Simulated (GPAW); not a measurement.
## Quasiparticle gap of Li2O (Fm-3m) in GPAW

Wanted: ground state, empty states, screening and self-energy for Li2O (Fm-3m).

Calculated with GPAW 26.7.0; PBE and many-body steps on it, plane waves.

Most raw output is cut from this account.

### Step 1. Set-up

It takes space group Fm-3m (No. 225, cubic). Conventional cell: a = 4.610 Å, b = 4.610 Å, c = 4.610 Å, α = 90.00°, β = 90.00°, γ = 90.00°. Nearest to Li lie 4 O at 2.00 Å. Nearest to O lie 8 Li at 2.00 Å. Farther neighbours and most contacts between anions are not listed.

The cell and positions come from the Crystallography Open Database and are kept as given unless a step says otherwise.

### Step 2. Ground state

This step: GPAW 26.7.0; DFT, PBE, plane waves, PAW.

The ground-state density comes first.

The input, run.py:

```python
import json
import numpy as np
from gpaw.mpi import world
from ase import Atoms
from gpaw import GPAW, PW, FermiDirac

atoms = Atoms(['Li', 'Li', 'O'],
    cell=[[0.0000000000, 2.3050000000, 2.3050000000],
      [2.3050000000, 0.0000000000, 2.3050000000],
      [2.3050000000, 2.3050000000, 0.0000000000]],
    scaled_positions=[[0.2500000000, 0.2500000000, 0.2500000000],
      [0.7500000000, 0.7500000000, 0.7500000000],
      [0.0000000000, 0.0000000000, 0.0000000000]],
    pbc=(True, True, True))
calc = GPAW(mode=PW(600),
    xc='PBE',
    kpts={'size': (8, 8, 8), 'gamma': True},
    occupations=FermiDirac(0.001),
    nbands=-7,
    convergence={'density': 1e-6, 'bands': -3},
    maxiter=100,
    txt='gs.txt')
atoms.calc = calc
res = {'energy': atoms.get_potential_energy()}
kpts = calc.get_ibz_k_points()
res['kpts'] = kpts
res['eigenvalues'] = [calc.get_eigenvalues(kpt=k) for k in range(len(kpts))]
res['n_electrons'] = calc.get_number_of_electrons()
calc.write('gs.gpw')

if world.rank == 0:
    with open('result.json', 'w') as f:
        json.dump(res, f, default=lambda x: x.tolist())
```

Command:

```console
$ mpirun -n 4 gpaw python run.py
```

Run time: 3.8 s. Hardware: 4 MPI ranks of Arm Neoverse V2, shared host; peak memory 0.58 GiB; 15 s of CPU time.

This step gave:

```yaml
total_energy: -14.34 eV
gap: 4.988 eV
k_of_the_valence_top: 0, 0, 0
k_of_the_conduction_bottom: 0.5, 0.5, 0
least_direct_gap: 5.297 eV
```

The gap is indirect, with the least direct gap 0.31 eV higher.

### Step 3. Bands along the symmetry lines

The cheap functional maps the bands first; the places of the edges decide which points the dearer methods must see.

The input, run.py:

```python
import json
import numpy as np
from gpaw.mpi import world
from gpaw import GPAW

path = [[0.000000, 0.000000, 0.000000],
    [0.062500, 0.000000, 0.062500],
    [0.125000, 0.000000, 0.125000],
    [0.187500, 0.000000, 0.187500],
    [0.250000, 0.000000, 0.250000],
    [0.312500, 0.000000, 0.312500],
    [0.375000, 0.000000, 0.375000],
    [0.437500, 0.000000, 0.437500],
    [0.500000, 0.000000, 0.500000],
    [0.515625, 0.031250, 0.515625],
    [0.531250, 0.062500, 0.531250],
    [0.546875, 0.093750, 0.546875],
    [0.562500, 0.125000, 0.562500],
    [0.578125, 0.156250, 0.578125],
    [0.593750, 0.187500, 0.593750],
    [0.609375, 0.218750, 0.609375],
    [0.625000, 0.250000, 0.625000],
    [0.375000, 0.375000, 0.750000],
    [0.328125, 0.328125, 0.656250],
    [0.281250, 0.281250, 0.562500],
    [0.234375, 0.234375, 0.468750],
    [0.187500, 0.187500, 0.375000],
    [0.140625, 0.140625, 0.281250],
    [0.093750, 0.093750, 0.187500],
    [0.046875, 0.046875, 0.093750],
    [0.000000, 0.000000, 0.000000],
    [0.062500, 0.062500, 0.062500],
    [0.125000, 0.125000, 0.125000],
    [0.187500, 0.187500, 0.187500],
    [0.250000, 0.250000, 0.250000],
    [0.312500, 0.312500, 0.312500],
    [0.375000, 0.375000, 0.375000],
    [0.437500, 0.437500, 0.437500],
    [0.500000, 0.500000, 0.500000],
    [0.500000, 0.468750, 0.531250],
    [0.500000, 0.437500, 0.562500],
    [0.500000, 0.406250, 0.593750],
    [0.500000, 0.375000, 0.625000],
    [0.500000, 0.343750, 0.656250],
    [0.500000, 0.312500, 0.687500],
    [0.500000, 0.281250, 0.718750],
    [0.500000, 0.250000, 0.750000],
    [0.500000, 0.218750, 0.718750],
    [0.500000, 0.187500, 0.687500],
    [0.500000, 0.156250, 0.656250],
    [0.500000, 0.125000, 0.625000],
    [0.500000, 0.093750, 0.593750],
    [0.500000, 0.062500, 0.562500],
    [0.500000, 0.031250, 0.531250],
    [0.500000, 0.000000, 0.500000]]
calc = GPAW('gs.gpw').fixed_density(kpts=path,
    symmetry='off',
    nbands=14,
    convergence={'bands': 10},
    txt='bands.txt')
res = {}
kpts = calc.get_ibz_k_points()
res['kpts'] = kpts
res['eigenvalues'] = [calc.get_eigenvalues(kpt=k) for k in range(len(kpts))]
res['n_electrons'] = calc.get_number_of_electrons()

if world.rank == 0:
    with open('result.json', 'w') as f:
        json.dump(res, f, default=lambda x: x.tolist())
```

Command:

```console
$ mpirun -n 4 gpaw python run.py
```

Elapsed: 3.5 s, on 4 MPI ranks; peak memory 0.58 GiB; 14 s of CPU time.

This step gave:

| Property | Result |
| --- | --- |
| gap | 4.988 eV |
| k of the valence top | 0, 0, 0 |
| k of the conduction bottom | 0.5, 0, 0.5 |
| least direct gap | 5.297 eV |

The gap is 4.988 eV, as in the run before at this level.

Electronic bands along the path, in eV, zero at the top of the highest filled band; v1 is the highest filled band, c1 the lowest empty one:

```csv
point,v4,v3,v2,v1,c1,c2,c3,c4
Γ,-15.49,0.00,0.00,0.00,5.30,12.00,12.00,12.00
halfway,-15.33,-1.07,-0.75,-0.75,6.12,12.63,12.63,13.67
X,-15.17,-1.61,-1.40,-1.40,4.99,13.63,13.63,14.83
halfway,-15.17,-1.62,-1.59,-1.32,5.46,12.97,13.55,14.73
U,-15.17,-2.04,-1.52,-1.10,6.58,11.68,13.39,14.43
jump to K,-15.17,-2.04,-1.52,-1.10,6.58,11.68,13.39,14.43
halfway,-15.32,-1.73,-0.80,-0.23,7.11,11.18,12.80,13.97
Γ,-15.49,0.00,0.00,0.00,5.30,12.00,12.00,12.00
halfway,-15.36,-1.56,-0.23,-0.23,6.72,11.79,12.49,12.49
L,-15.23,-2.80,-0.45,-0.45,9.25,9.88,12.15,12.15
halfway,-15.19,-2.48,-1.01,-0.81,7.99,10.31,13.16,13.51
W,-15.16,-1.84,-1.50,-1.50,7.21,10.48,14.21,14.21
halfway,-15.17,-1.63,-1.58,-1.43,5.90,12.18,13.80,14.64
X,-15.17,-1.61,-1.40,-1.40,4.99,13.63,13.63,14.83
```

### Step 4. Empty states on the mesh, 6×6×6 mesh, 87 bands

The sums over transitions need many empty states on a uniform mesh; this step solves for them.

The input, run.py:

```python
import json
import numpy as np
from gpaw.mpi import world
from gpaw import GPAW

calc = GPAW('gs.gpw').fixed_density(kpts={'size': (6, 6, 6), 'gamma': True},
    parallel={'domain': 1, 'band': 1},
    txt='nscf.txt')
calc.diagonalize_full_hamiltonian(nbands=87)
calc.write('full.gpw', mode='all')
res = {}
kpts = calc.get_ibz_k_points()
res['kpts'] = kpts
res['eigenvalues'] = [calc.get_eigenvalues(kpt=k) for k in range(len(kpts))]
res['n_electrons'] = calc.get_number_of_electrons()

if world.rank == 0:
    with open('result.json', 'w') as f:
        json.dump(res, f, default=lambda x: x.tolist())
```

Command:

```console
$ mpirun -n 4 gpaw python run.py
```

Wall time 5.2 s (4 MPI ranks); peak memory 0.87 GiB.

This step gave:

```
gap                                                           : 4.988 eV
k of the valence top                                          : 0, 0, 0
k of the conduction bottom                                    : 0.5, 0.5, 0
least direct gap                                              : 5.297 eV
k points computed                                             : 16
lowest point of the top converged band, above the valence top : 117.9489 eV
```

On this mesh the gap is 4.988 eV.

### Step 5. Screening and self-energy, 6×6×6 mesh, 77 bands, screening to 125 eV

G0W0 replaces the xc potential by the self-energy, built once from these orbitals. Only a window of levels is corrected, while the sums run over the empty bands that the input names.

This step: G0W0 on PBE, plane waves, PAW.

The input, run.py:

```python
import json
import numpy as np
from gpaw.mpi import world
from gpaw.response.g0w0 import G0W0

gw = G0W0('full.gpw',
    filename='gw',
    kpts=[0, 12],
    bands=(2, 6),
    ecut=125,
    nbands=77,
    integrate_gamma='WS',
    ppa=True)
gw.calculate()
res = {mode: {k: v for k, v in r.items() if k != 'sigma_eskwn'}
       for mode, r in gw.all_results.items()}

if world.rank == 0:
    with open('result.json', 'w') as f:
        json.dump(res, f, default=lambda x: x.tolist())
```

Command:

```console
$ mpirun -n 4 gpaw python run.py
```

The job ended after 25 s (4 MPI ranks; peak memory 0.96 GiB).

This step gave:

| Item | Value |
| --- | --- |
| G0W0 gap on the points computed | 7.175 eV |
| least direct G0W0 gap on the computed points | 7.558 eV |
| Z at the valence top | 0.7836 |
| Z at the conduction bottom | 0.8595 |
| starting gap on the mesh | 4.988 eV |
| k of the valence top | 0, 0, 0 |
| k of the conduction bottom | 0.5, 0.5, 0 |

The gap on the mesh goes from 4.99 eV to 7.17 eV, a correction of +2.19 eV.

Limits: finite bands, cutoff and mesh. v1 is the top filled band, c1 the lowest empty one. The levels before and after the correction (eV, zero at the valence-band top of each column):

```csv
,conduction bottom,valence top
Kohn-Sham,4.99,0.00
G0W0,7.17,0.00
```

```csv
,level,energy (eV)
Kohn-Sham,Γ v2-v1,0.000
Kohn-Sham,Γ c1,5.297
Kohn-Sham,Γ c2,11.997
Kohn-Sham,(0.5 0.5 0) v2-v1,-1.396
Kohn-Sham,(0.5 0.5 0) c1,4.988
Kohn-Sham,(0.5 0.5 0) c2,13.630
G0W0,Γ v2-v1,0.000
G0W0,Γ c1,7.558
G0W0,Γ c2,14.706
G0W0,(0.5 0.5 0) v2-v1,-1.655
G0W0,(0.5 0.5 0) c1,7.175
G0W0,(0.5 0.5 0) c2,16.786
```

### Step 6. Where the time went

Times are wall times on 4 MPI ranks of Arm Neoverse V2, shared host, good to a factor of about two.

```csv
step,time,share,memory (GiB)
ground state,3.8 s,10 %,0.58
bands along the symmetry lines,3.5 s,9 %,0.58
empty states on the mesh,5.2 s,14 %,0.87
screening and self-energy,25 s,67 %,0.96
```

### Step 7. Results

| Quantity | Value |
| --- | --- |
| PBE gap | 4.99 eV, indirect |
| G0W0 gap on the mesh | 7.17 eV |
| GW settings | 6×6×6 mesh, 77 bands, screening to 125 eV, Godby-Needs plasmon pole |
| known limits | not at the basis limit |

What this shows: G0W0 moves the gap on the mesh from 4.99 eV to 7.17 eV (+2.19 eV), with Z of 0.78 and 0.86 at the edges. Only 2 of the mesh's irreducible points were corrected, so a valley elsewhere could overtake. The dearest step here is «screening and self-energy». Bands and cutoff are finite, so the gap is not at the basis limit. The miss can reach some tenths of an eV and take either sign; the mesh is an error of its own. These stock PAW sets were not made for GW. In the G0W0 run levels were corrected at 2 k points alone, so a gap called «on the mesh» is the least over those, and an edge elsewhere would be missed.

[Paths, hosts, dates, memory and timing lines, banners, echoed tables and standing remarks are left out of the program output.]

[Logs are printed without paths, hosts, clocks, repeated set-up lines and the standing remarks that a program may print on its own settings, such as how far it seeks lower states.]

[Runs of the session that timed out or met a known fault of the program may be left out.]

[Hosts, paths, dates, database ids (printed as entryN), source tags and the programs' standing remarks are cut or masked in the printed files.]
